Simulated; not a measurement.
## GaP (P6_3mc): converging the G0W0 gap

Wanted: a G0W0 gap for GaP (P6_3mc) that is converged in bands and cutoff, or an estimate of the limit.

Calculated with an electronic-structure code; G0W0 on r2SCAN, plane waves, PAW; PAW set soft_1.

Most raw output is cut from this account.

### 1. Starting point

It takes space group P6_3mc (No. 186, hexagonal). Conventional cell: a = 3.842 Å, b = 3.842 Å, c = 6.333 Å, α = 90.00°, β = 90.00°, γ = 120.00°. Ga has 4 P at 2.36 to 2.37 Å nearest. Nearest to P lie 4 Ga at 2.36 to 2.37 Å. Farther neighbours are not listed.

The cell and positions are those that the Materials Project relaxed with its own functionals (PBE, PBE+U or r2SCAN), kept fixed. This is not the form that GaP usually takes at ambient conditions.

### 2. 85 empty bands, screening to 60 eV

Now the one-shot GW correction: screening in the RPA, then the self-energy of the levels asked for. This step takes PAW set soft_1 files.

File input.yaml:

```yaml
crystal:
  lattice:
    - [3.8417188846, 0.0, 0.0]
    - [-1.9208594423, 3.3270261483, 0.0]
    - [0.0, 0.0, 6.33293273]
  atoms:
    - { symbol: Ga, position: [0.66666667, 0.33333333, 0.50005449] }
    - { symbol: Ga, position: [0.33333333, 0.66666667, 5.449e-05] }
    - { symbol: P, position: [0.66666667, 0.33333333, 0.87394551] }
    - { symbol: P, position: [0.33333333, 0.66666667, 0.37394551] }
kpoints:
  mp_grid: { grid: [6, 6, 4] }
hamiltonian:
  xc: r2scan
  pseudopotentials: { kind: paw, paw: { folder: soft_1 } }
scf:
  occupations: { method: fixed }
gw:
  n_empty_bands: 85
  ecut_chi: 60
  qp_bands: [v2, c2]
  qp_kpoints: band_edges
  screening: { model: contour_deformation }
```

Command:

```sh
> dft run input.yaml --threads 3 --pin off --max-ram 92160MiB --backend cuda --events-out ev --progress --plain --runs-dir out --devices 1 --max-vram 13GiB
```

It took 17 s on 1 × NVIDIA H100 80GB HBM3 (shared by 6 runs) with 3 threads of AMD EPYC 7R13 (Zen 3), shared host; peak memory 1.3 GiB.

Numbers from this step:

```yaml
bands_summed: 103
rpa_eps_infinity_on_this_mesh_eigenvalues: 8.709, 9.373, 9.373
plane_waves_in_the_screening_matrix: 97
q_points_in_the_mesh: 144
g0w0_gap_on_the_mesh: 2.153 eV
k_of_the_valence_top: 0, 0, 0
k_of_the_conduction_bottom: 0, -0.5, 0
starting_gap_on_the_mesh: 1.738 eV
z_at_the_valence_top: 0.7814
z_at_the_conduction_bottom: 0.8004
least_direct_g0w0_gap_on_the_computed_points: 2.285 eV
```

The gap on the mesh goes from 1.74 eV to 2.15 eV, a correction of +0.42 eV, though a band edge has moved to another state.

### 3. 241 empty bands, screening to 120 eV

Bands and screening cutoff are moved together, since each hides the error of the other.

Changes to input.yaml since step 2:

```diff
@@ -18,4 +18,4 @@
 gw:
-  n_empty_bands: 85
-  ecut_chi: 60
+  n_empty_bands: 241
+  ecut_chi: 120
   qp_bands: [v2, c2]
```

Elapsed: 34 s, on 1 × NVIDIA H100 80GB HBM3 (shared by 6 runs) with 3 threads; peak memory 1.6 GiB; 46 s of CPU time.

Numbers from this step:

```yaml
bands_summed: 259
rpa_eps_infinity_on_this_mesh_eigenvalues: 8.667, 9.367, 9.367
plane_waves_in_the_screening_matrix: 245
q_points_in_the_mesh: 144
g0w0_gap_on_the_mesh: 2.270 eV
k_of_the_valence_top: 0, 0, 0
k_of_the_conduction_bottom: 0, -0.5, 0
starting_gap_on_the_mesh: 1.738 eV
z_at_the_valence_top: 0.7777
z_at_the_conduction_bottom: 0.7993
least_direct_g0w0_gap_on_the_computed_points: 2.311 eV
```

Against the run with 6×6×4 mesh, 85 empty bands, screening to 60 eV, PAW set soft_1 files, the gap moves by +0.12 eV.

### 4. 519 empty bands, screening to 200 eV

Changes to input.yaml since step 3:

```diff
@@ -18,4 +18,4 @@
 gw:
-  n_empty_bands: 241
-  ecut_chi: 120
+  n_empty_bands: 519
+  ecut_chi: 200.0
   qp_bands: [v2, c2]
```

Elapsed: 44 s, on 1 × NVIDIA H100 80GB HBM3 (shared by 6 runs) with 3 threads; peak memory 2.5 GiB; 74 s of CPU time.

Numbers from this step:

| Item | Value |
| --- | --- |
| bands summed | 537 |
| RPA ε∞ on this mesh (eigenvalues) | 8.672, 9.370, 9.370 |
| plane waves in the screening matrix | 549 |
| G0W0 gap on the mesh | 2.314 eV |
| k of the valence top | 0, 0, 0 |
| k of the conduction bottom | 0, 0, 0 |
| starting gap on the mesh | 1.738 eV |
| least direct G0W0 gap on the computed points | 2.314 eV |

Against the run with 6×6×4 mesh, 241 empty bands, screening to 120 eV, PAW set soft_1 files, the gap moves by +0.04 eV.

### 5. Changing the k mesh: 6×6×2 mesh, 241 empty bands, screening to 120 eV, PAW set soft_1 files

A second mesh at equal bands and cutoff isolates the sampling error. Bands and cutoff differ from the step before, so it is read against an earlier run that matches them.

Changes to input.yaml since step 4:

```diff
@@ -11,3 +11,3 @@
 kpoints:
-  mp_grid: { grid: [6, 6, 4] }
+  mp_grid: { grid: [6, 6, 2] }
 hamiltonian:
@@ -18,4 +18,4 @@
 gw:
-  n_empty_bands: 519
-  ecut_chi: 200.0
+  n_empty_bands: 241
+  ecut_chi: 120
   qp_bands: [v2, c2]
```

Elapsed: 22 s, on 1 × NVIDIA H100 80GB HBM3 (shared by 6 runs) with 3 threads; peak memory 1.4 GiB.

Numbers from this step:

```yaml
bands_summed: 259
rpa_eps_infinity_on_this_mesh_eigenvalues: 8.347, 9.458, 9.458
plane_waves_in_the_screening_matrix: 245
g0w0_gap_on_the_mesh: 2.269 eV
k_of_the_valence_top: 0, 0, 0
k_of_the_conduction_bottom: 0, -0.5, 0
starting_gap_on_the_mesh: 1.739 eV
least_direct_g0w0_gap_on_the_computed_points: 2.308 eV
```

Against the run with 6×6×4 mesh, 241 empty bands, screening to 120 eV, PAW set soft_1 files, the gap moves by −0.0002 eV.

### 6. Changing the frequency model: 6×6×4 mesh, 241 empty bands, screening to 120 eV, plasmon pole, PAW set soft_1 files

A plasmon pole stands in for the full frequency dependence of the screening; this run shows what that costs in accuracy.

Changes to input.yaml since step 5:

```diff
@@ -11,3 +11,3 @@
 kpoints:
-  mp_grid: { grid: [6, 6, 2] }
+  mp_grid: { grid: [6, 6, 4] }
 hamiltonian:
@@ -22,2 +22,2 @@
   qp_kpoints: band_edges
-  screening: { model: contour_deformation }
+  screening: { model: godby_needs }
```

It took 38 s on 1 × NVIDIA H100 80GB HBM3 (shared by 6 runs) with 3 threads; peak memory 2.2 GiB.

Numbers from this step:

| Property | Result |
| --- | --- |
| bands summed | 259 |
| plasmon-pole fit frequency | 24.76 eV |
| RPA ε∞ on this mesh (eigenvalues) | 8.667, 9.367, 9.367 |
| plane waves in the screening matrix | 245 |
| G0W0 gap on the mesh | 2.247 eV |
| k of the valence top | 0, 0, 0 |
| k of the conduction bottom | 0, -0.5, 0 |
| starting gap on the mesh | 1.738 eV |
| least direct G0W0 gap on the computed points | 2.303 eV |

Against the run with 6×6×4 mesh, 241 empty bands, screening to 120 eV, PAW set soft_1 files, the gap moves by −0.02 eV.

### 7. Changing the files: 6×6×4 mesh, 241 empty bands, screening to 120 eV, hard PAW files

Other atomic data (hard PAW) test the pseudisation: the cutoff goes from 500 to 1300 eV and the valence electrons from 36 to 52, which opens shells that were frozen.

This step: G0W0 on r2SCAN, plane waves, PAW.

Changes to input.yaml since step 6:

```diff
@@ -14,3 +14,3 @@
   xc: r2scan
-  pseudopotentials: { kind: paw, paw: { folder: soft_1 } }
+  pseudopotentials: { kind: paw, source: dft }
 scf:
@@ -22,2 +22,2 @@
   qp_kpoints: band_edges
-  screening: { model: godby_needs }
+  screening: { model: contour_deformation }
```

Run time: 66 s. Hardware: 1 × NVIDIA H100 80GB HBM3 (shared by 6 runs) with 3 threads; peak memory 3.4 GiB.

Numbers from this step:

```yaml
bands_summed: 267
rpa_eps_infinity_on_this_mesh_eigenvalues: 8.679, 9.381, 9.381
plane_waves_in_the_screening_matrix: 245
g0w0_gap_on_the_mesh: 2.259 eV
k_of_the_valence_top: 0, 0, 0
k_of_the_conduction_bottom: 0, -0.5, 0
starting_gap_on_the_mesh: 1.736 eV
least_direct_g0w0_gap_on_the_computed_points: 2.297 eV
```

Against the run with 6×6×4 mesh, 241 empty bands, screening to 120 eV, PAW set soft_1 files, the gap moves by −0.010 eV.

### 8. Convergence and cost

Times are wall times on 1 × NVIDIA H100 80GB HBM3 (shared by 6 runs) with 3 threads of AMD EPYC 7R13 (Zen 3), shared host, good to a factor of about two.

| mesh | files | frequency | bands summed | cutoff (eV) | start (eV) | G0W0 (eV) | time | host memory (GiB) |
| --- | --- | --- | --- | --- | --- | --- | --- | --- |
| 6×6×4 | PAW set soft_1 | contour deformation | 103 | 60 | 1.738 | 2.153 | 17 s | 1.3 |
| 6×6×4 | PAW set soft_1 | contour deformation | 259 | 120 | 1.738 | 2.270 | 34 s | 1.6 |
| 6×6×4 | PAW set soft_1 | contour deformation | 537 | 200 | 1.738 | 2.314 | 44 s | 2.5 |
| 6×6×2 | PAW set soft_1 | contour deformation | 259 | 120 | 1.739 | 2.269 | 22 s | 1.4 |
| 6×6×4 | PAW set soft_1 | plasmon pole | 259 | 120 | 1.738 | 2.247 | 38 s | 2.2 |
| 6×6×4 | hard PAW | contour deformation | 267 | 120 | 1.736 | 2.259 | 66 s | 3.4 |

How the two edges are built up, in eV (the quasiparticle level is the starting level plus Σx plus Σc less Vxc):

| run | edge | start | Σx | Σc | Vxc | Z | QP |
| --- | --- | --- | --- | --- | --- | --- | --- |
| 103 bands | valence top | 6.99 | -17.20 | 1.53 | -15.61 | 0.78 | 6.94 |
| 103 bands | conduction bottom | 8.78 | -7.60 | -3.51 | -11.42 | 0.80 | 9.09 |
| 259 bands | valence top | 6.99 | -17.20 | 1.20 | -15.61 | 0.78 | 6.61 |
| 259 bands | conduction bottom | 8.78 | -7.60 | -3.72 | -11.42 | 0.80 | 8.88 |
| 537 bands | valence top | 6.99 | -17.20 | 1.07 | -15.61 | 0.78 | 6.47 |
| 537 bands | conduction bottom | 8.73 | -9.24 | -3.95 | -13.25 | 0.79 | 8.79 |

 Where G0W0 reorders the edges (103 bands and 259 bands), the two states listed lie further apart at the start than the starting gap.

### 9. Summary of results

```yaml
103_bands_60_ev: 2.153 eV
259_bands_120_ev: 2.270 eV
537_bands_200_ev: 2.314 eV
mesh_and_start: 6×6×4, r2SCAN
```

**Reading.** From 103 to 537 bands the gap moves by +0.16 eV while the time grows 2.6-fold. The states at the edges change along the series or lie close to crossing, so no limit is drawn from it. On the 6×6×2 mesh in place of 6×6×4 the gap differs by −0.0002 eV, of which +0.001 eV is already in the start. The plasmon-pole model gives −0.02 eV against contour deformation, 4 % of the correction, and saved no time in this program. Hard PAW files move the gap by −0.01 eV at equal bands and cutoff, −0.002 eV of it in the start. The many-body steps are scalar-relativistic: spin-orbit coupling is not in them.

[Paths, hosts, dates, memory and timing lines, banners, echoed tables and standing remarks are left out of the program output.]

[Logs are printed without paths, hosts, clocks, repeated set-up lines and the standing remarks that a program may print on its own settings, such as how far it seeks lower states.]

[Runs of the session that timed out or met a known fault of the program may be left out.]

[Cells called generated may have been cut or substituted from an entry of the Crystallography Open Database or the Materials Project.]

[Hosts, paths, dates, database ids (printed as entryN), source tags and the programs' standing remarks are cut or masked in the printed files.]
